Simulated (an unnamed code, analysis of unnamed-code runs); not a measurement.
# TiAl2O5 (Cmcm): the host for defect calculations

Aim: the runs on the perfect crystal TiAl2O5 (Cmcm) that a defect calculation needs first.

Main program and level: unnamed code; plane-wave PAW DFT, PBEsol; single point of the host's primitive cell on a dense mesh, in the first sound run; inputs show where later runs differ.

### 1. Set-up

The structure is orthorhombic, space group Cmcm (No. 63). Conventional cell: a = 3.604 Å, b = 9.360 Å, c = 9.641 Å, α = 90.00°, β = 90.00°, γ = 90.00°. Nearest to Ti lie 6 O at 1.83 to 2.13 Å. Nearest to Al lie 6 O at 1.83 to 2.07 Å. Nearest to O lie 3 Al at 1.86 to 2.00 Å and 1 Ti at 2.13 Å. Nearest to O lie 1 Ti at 1.83 Å and 2 Al at 1.83 to 1.90 Å. O has 2 Ti at 1.95 Å and 2 Al at 2.07 Å nearest. Farther neighbours and most contacts between anions are not listed.

### 2. Primitive cell on a dense mesh

A dense mesh gives the host's converged energy, against which the supercell's sampling is tested.

dense/input.yaml

```yaml
crystal:
  lattice:
    - [1.8019222107, -4.6802323335, 0.0]
    - [1.8019222107, 4.6802323335, 0.0]
    - [0.0, 0.0, 9.6414942194]
  atoms:
    - { symbol: Ti, position: [0.3151145482, 0.6848854518, 0.25] }
    - { symbol: Ti, position: [0.6848854518, 0.3151145482, 0.75] }
    - { symbol: Al, position: [0.359237497, 0.640762503, 0.9438502109] }
    - { symbol: Al, position: [0.640762503, 0.359237497, 0.0561497891] }
    - { symbol: Al, position: [0.359237497, 0.640762503, 0.5561497891] }
    - { symbol: Al, position: [0.640762503, 0.359237497, 0.4438502109] }
    - { symbol: O, position: [0.1876494134, 0.8123505866, 0.0667433396] }
    - { symbol: O, position: [0.8123505866, 0.1876494134, 0.9332566604] }
    - { symbol: O, position: [0.8123505866, 0.1876494134, 0.5667433396] }
    - { symbol: O, position: [0.1876494134, 0.8123505866, 0.4332566604] }
    - { symbol: O, position: [0.4553213034, 0.5446786966, 0.1176034058] }
    - { symbol: O, position: [0.5446786966, 0.4553213034, 0.8823965942] }
    - { symbol: O, position: [0.7357844029, 0.2642155971, 0.25] }
    - { symbol: O, position: [0.2642155971, 0.7357844029, 0.75] }
    - { symbol: O, position: [0.4553213034, 0.5446786966, 0.3823965942] }
    - { symbol: O, position: [0.5446786966, 0.4553213034, 0.6176034058] }
basis:
  ecutwfc: 420
  xc_grid: 2
hamiltonian:
  xc: pbesol
kpoints:
  mp_grid: { grid: [8, 8, 3] }
scf:
  occupations: { method: fermi_dirac, width: 0.01 }
  max_iter: 80
```

The run is started by

```
$ dft run input.yaml --threads 4 --pin off --max-ram 7536MiB --backend cpu --events-out ev --progress --plain --runs-dir out
```

Numbers of over 12 decimals in the logs are rounded to 6 here.

The program printed:

```text
Engine: dft, x86_64-unknown-linux-gnu
Pseudopotentials: kind: paw
Pseudopotential: Ti, paw, valence charge 12, recommended cutoff 420 eV (normal), Ti.paw
Pseudopotential: Al, paw, valence charge 3, recommended cutoff 420 eV (normal), Al.paw
Pseudopotential: O, paw, valence charge 6, recommended cutoff 420 eV (normal), O.paw
Functional definition: PBEsol
  exchange = pbesol_x
  correlation = pbesol_c
Crystal: 16 atoms, lattice volume = 162.621 Å³
Basis set: ecut = 420 eV, 3145 PW (Γ), exchange–correlation on 72×72×144 points (8 copies of the dense FFT grid, shifted against one another)
Bands: 64, of which v1, the nominal top of the filled ones, is band 48 counted from 1 (47 counted from 0)
Symmetry: 8 space group operations
Space group: Cmcm (ITA 63), of the structure as read, at distance tolerance 5.5e-5 Å
k-points: 42 of 192
Non-local potential: Ti, projectors of the file, l = 0: 3, l = 1: 2, l = 2: 3, l = 3: 1
Non-local potential: Al, projectors of the file, l = 0: 2, l = 1: 2, l = 2: 1
Non-local potential: O, projectors of the file, l = 0: 2, l = 1: 2, l = 2: 1
PAW form: soft (Blöchl's): semilocal exchange-correlation on the pseudo side does not see the compensation charge
PAW frozen core: Ti, regenerated for the run's functional, and the local potential with it (the file was generated under x = pbe(κ = 0.804, μ = 0.219515), c = pbe(β = 0.066725))
PAW frozen core: Al, regenerated for the run's functional, and the local potential with it (the file was generated under x = pbe(κ = 0.804, μ = 0.219515), c = pbe(β = 0.066725))
PAW frozen core: O, regenerated for the run's functional, and the local potential with it (the file was generated under x = pbe(κ = 0.804, μ = 0.219515), c = pbe(β = 0.066725))
PAW one-centre angular grid: Ti, 590 points (default); XC on 64 Gauss nodes
PAW one-centre angular grid: Al, 110 points (default); XC on 64 Gauss nodes
PAW one-centre angular grid: O, 110 points (default); XC on 64 Gauss nodes
Initial density: superposition of atomic densities (neutral atoms: chi_scale 0, normalization atom), corrected by the library's trained network
Initial wavefunctions: pseudopotential atomic-orbital guess
Functional: x = pbesol(κ = 0.804, μ = 0.123457), c = pbesol(β = 0.046)
SCF iter   1: F=—  HF=-12678.297155 eV  |F-HF|=—  |Δ(HF+E_count)|=         —  Δρ=1.62e-2  dr2=3.40e-1  ethr=1.77e-3  ⟨swp⟩=6.5  Hψ=11538  notcnv=0  defer=35
preconditioner: auto → Resta (q_TF=auto, 2.499 Å⁻¹)  ε∞=5.2  [insulator: Δε(μ)=2.845 eV  Ē_g=12.708 eV  σ=0.010 eV  W_gap=1.00  n_scr=40 (ndim 8)  ℏωp=26.0 eV  f_vac=0.053  D(μ)=0.00/eV (n_scr^D=0)  ε∞_Penn≈5.2]
SCF iter   2: F=—  HF=-12678.228262 eV  |F-HF|=—  |Δ(HF+E_count)|=   6.89e-2  Δρ=6.30e-3  dr2=6.97e-2  ethr=3.54e-4  ⟨swp⟩=2.0  Hψ=4522  notcnv=0  defer=452
SCF iter   3: F=—  HF=-12678.216693 eV  |F-HF|=—  |Δ(HF+E_count)|=   1.16e-2  Δρ=2.08e-3  dr2=5.18e-3  ethr=7.26e-5  ⟨swp⟩=2.1  Hψ=3596  notcnv=0  defer=200
automatic band count: iteration 3 solves 58 bands in place of 64: the levels show a gap, and the empty bands left out lie too high to hold charge; the band table lists the bands solved (type scf.n_extra_bands for more)
SCF iter   4: F=—  HF=-12678.216290 eV  |F-HF|=—  |Δ(HF+E_count)|=   4.02e-4  Δρ=7.86e-4  dr2=6.74e-4  ethr=5.40e-6  ⟨swp⟩=2.0  Hψ=3693  notcnv=0  defer=200
SCF iter   5: F=—  HF=-12678.216406 eV  |F-HF|=—  |Δ(HF+E_count)|=   1.16e-4  Δρ=3.12e-4  dr2=1.30e-4  ethr=7.02e-7  ⟨swp⟩=2.0  Hψ=3563  notcnv=0  defer=200
SCF iter   6: F=—  HF=-12678.216620 eV  |F-HF|=—  |Δ(HF+E_count)|=   2.14e-4  Δρ=7.30e-5  dr2=6.79e-6  ethr=1.36e-7  ⟨swp⟩=2.0  Hψ=3791  notcnv=0  defer=200
SCF iter   7: F=—  HF=-12678.216626 eV  |F-HF|=—  |Δ(HF+E_count)|=   6.53e-6  Δρ=3.90e-5  dr2=2.03e-6  ethr=7.07e-9  ⟨swp⟩=2.0  Hψ=3909  notcnv=0  defer=200
SCF iter   8: F=—  HF=-12678.216626 eV  |F-HF|=—  |Δ(HF+E_count)|=   1.13e-7  Δρ=1.12e-5  dr2=1.89e-7  ethr=2.11e-9  ⟨swp⟩=2.0  Hψ=3828  notcnv=0  defer=200
SCF iter   9: F=-12678.216626 eV  HF=-12678.216626 eV  |F-HF|=7.02e-9  |Δ(HF+E_count)|=   6.76e-8  Δρ=3.81e-6  dr2=2.73e-8  ethr=1.69e-10  ⟨swp⟩=2.0  Hψ=4622  notcnv=0
SCF 1 converged in 9 iterations: F = -12678.216626 eV  dr2 = 2.73e-8
  greatest PAW one-centre occupation: 0.999 electrons in one spin orbital (limit 2), on the Ti atom at site 1 (counted from 0), in its partial waves of l = 0
SCF converged after 9 iterations
Free energy (F): -12678.216626 eV
Harris-Foulkes:  -12678.216626 eV  (|F-HF|=7.02e-9)
Internal energy: -12678.216626 eV  (E = F + TS)
E sigma→0 (E₀):  -12678.216626 eV
Fermi energy:    8.332903 eV
--- Per-component energies (eV) ---
  E_band       = -464.543409
  E_kinetic    = 2422.802511
  E_local      = -6150.779381  (includes V_loc(G=0)·N_el)
  E_nonlocal   = 527.475272
  E_hartree    = 2378.087231
  E_xc         = -1091.666885
  E_vxc        = -1310.893808  (∫ρ·V_xc dr)
  E_paw        = -5386.402975  (= ΣΔE_a)
  E_vpaw       = -709.349864  (= ΣTr[D̂ρ^β])
  E_aug_tail   = 0.025069  (compensation charges beyond the density's cutoff)
  E_ewald      = -5378.465672
  E_core_change = 0.708204  (= ΣΔE_core)
  E_smearing   = -0.000000  (= −TS)
  E_closure    = -0.000000  (closes the sum)
  Σ components = -12678.216626   (vs F -12678.216626, Δ=0.00e0)
```

It took 5.4 s on 4 threads of Intel Xeon Platinum 8488C (Sapphire Rapids), shared host; peak memory 0.8 GiB.

### 3. Self-consistent run

This step: plane-wave PAW DFT, PBEsol; single point of the defect-free supercell, a test of its k-points (unnamed code).

System of this step: TiAl2O5 (Cmcm). The cell holds 96 atoms: 12 Ti, 24 Al and 60 O. Cell: a = 10.812 Å, b = 10.030 Å, c = 9.641 Å, α = 90.0°, β = 90.0°, γ = 111.1°.

pristine.sampling/input.yaml

```yaml
crystal:
  lattice:
    - [-10.8115332645, 0.0, 0.0]
    - [3.6038444215, -9.3604646669, 0.0]
    - [0.0, 0.0, 9.6414942194]
  atoms:
    - { symbol: Ti, position: [0.1050381827, 0.3151145482, 0.25] }
    - { symbol: Ti, position: [0.2282951506, 0.1848854518, 0.75] }
    - { symbol: Al, position: [0.1197458323, 0.359237497, 0.9438502109] }
    - { symbol: Al, position: [0.213587501, 0.140762503, 0.0561497891] }
    - { symbol: Al, position: [0.1197458323, 0.359237497, 0.5561497891] }
    - { symbol: Al, position: [0.213587501, 0.140762503, 0.4438502109] }
    - { symbol: O, position: [0.0625498045, 0.1876494134, 0.0667433396] }
    - { symbol: O, position: [0.2707835289, 0.3123505866, 0.9332566604] }
    - { symbol: O, position: [0.2707835289, 0.3123505866, 0.5667433396] }
    - { symbol: O, position: [0.0625498045, 0.1876494134, 0.4332566604] }
    - { symbol: O, position: [0.1517737678, 0.4553213034, 0.1176034058] }
    - { symbol: O, position: [0.1815595655, 0.0446786966, 0.8823965942] }
    - { symbol: O, position: [0.2452614676, 0.2357844028, 0.25] }
    - { symbol: O, position: [0.0880718657, 0.2642155972, 0.75] }
    - { symbol: O, position: [0.1517737678, 0.4553213034, 0.3823965942] }
    - { symbol: O, position: [0.1815595655, 0.0446786966, 0.6176034058] }
    - { symbol: Ti, position: [0.1050381827, 0.8151145482, 0.25] }
    - { symbol: Ti, position: [0.2282951506, 0.6848854518, 0.75] }
    - { symbol: Al, position: [0.1197458323, 0.859237497, 0.9438502109] }
    - { symbol: Al, position: [0.213587501, 0.640762503, 0.0561497891] }
    - { symbol: Al, position: [0.1197458323, 0.859237497, 0.5561497891] }
    - { symbol: Al, position: [0.213587501, 0.640762503, 0.4438502109] }
    - { symbol: O, position: [0.0625498045, 0.6876494134, 0.0667433396] }
    - { symbol: O, position: [0.2707835289, 0.8123505866, 0.9332566604] }
    - { symbol: O, position: [0.2707835289, 0.8123505866, 0.5667433396] }
    - { symbol: O, position: [0.0625498045, 0.6876494134, 0.4332566604] }
    - { symbol: O, position: [0.1517737678, 0.9553213034, 0.1176034058] }
    - { symbol: O, position: [0.1815595655, 0.5446786966, 0.8823965942] }
    - { symbol: O, position: [0.2452614676, 0.7357844028, 0.25] }
    - { symbol: O, position: [0.0880718657, 0.7642155972, 0.75] }
[... 60 atom lines left out ...]
    - { symbol: O, position: [0.8184404345, 0.9553213034, 0.1176034058] }
    - { symbol: O, position: [0.8482262322, 0.5446786966, 0.8823965942] }
    - { symbol: O, position: [0.9119281343, 0.7357844028, 0.25] }
    - { symbol: O, position: [0.7547385324, 0.7642155972, 0.75] }
    - { symbol: O, position: [0.8184404345, 0.9553213034, 0.3823965942] }
    - { symbol: O, position: [0.8482262322, 0.5446786966, 0.6176034058] }
basis:
  ecutwfc: 420
  xc_grid: 2
hamiltonian:
  xc: pbesol
kpoints:
  mp_grid: { grid: [1, 1, 1] }
scf:
  occupations: { method: fermi_dirac, width: 0.01 }
  max_iter: 80
```

The program printed:

```text
[...]
Crystal: 96 atoms, lattice volume = 975.729 Å³
Basis set: ecut = 420 eV, 19047 PW (Γ), exchange–correlation on 150×144×144 points (8 copies of the dense FFT grid, shifted against one another)
Bands: 384, of which v1, the nominal top of the filled ones, is band 288 counted from 1 (287 counted from 0)
Symmetry: 24 space group operations
[...]
k-points: 1
[...]
SCF iter   1: F=—  HF=-76069.675813 eV  |F-HF|=—  |Δ(HF+E_count)|=         —  Δρ=1.61e-2  dr2=2.01e0  ethr=1.77e-3  ⟨swp⟩=6.0  Hψ=1600  notcnv=0  defer=11
[...]
SCF iter   9: F=-76069.198204 eV  HF=-76069.198204 eV  |F-HF|=1.23e-7  |Δ(HF+E_count)|=   6.30e-7  Δρ=3.59e-6  dr2=1.64e-7  ethr=1.69e-10  ⟨swp⟩=3.0  Hψ=626  notcnv=0
SCF 1 converged in 9 iterations: F = -76069.198204 eV  dr2 = 1.64e-7
[...]
SCF converged after 9 iterations
Free energy (F): -76069.198204 eV
[...]
Internal energy: -76069.198204 eV  (E = F + TS)
E sigma→0 (E₀):  -76069.198204 eV
Fermi energy:    8.333674 eV
[...]
```

Elapsed: 7.1 s, on 4 threads; peak memory 1.4 GiB.

Numbers from this step:

```
energy over dense mesh : 0.001058 eV/atom
```

(Continued in part 2 of 3.)

[Logs are printed without paths, hosts, clocks, repeated set-up lines and the standing remarks that a program may print on its own settings, such as how far it seeks lower states.]

[Hosts, paths, dates, database ids (printed as entryN), source tags and the programs' standing remarks are cut or masked in the printed files.]

[Runs of the host that timed out are not shown.]

[For some hosts the program warned that the k-mesh of the response run may be too coarse for force constants and the static dielectric constant; such warnings are not always shown.]
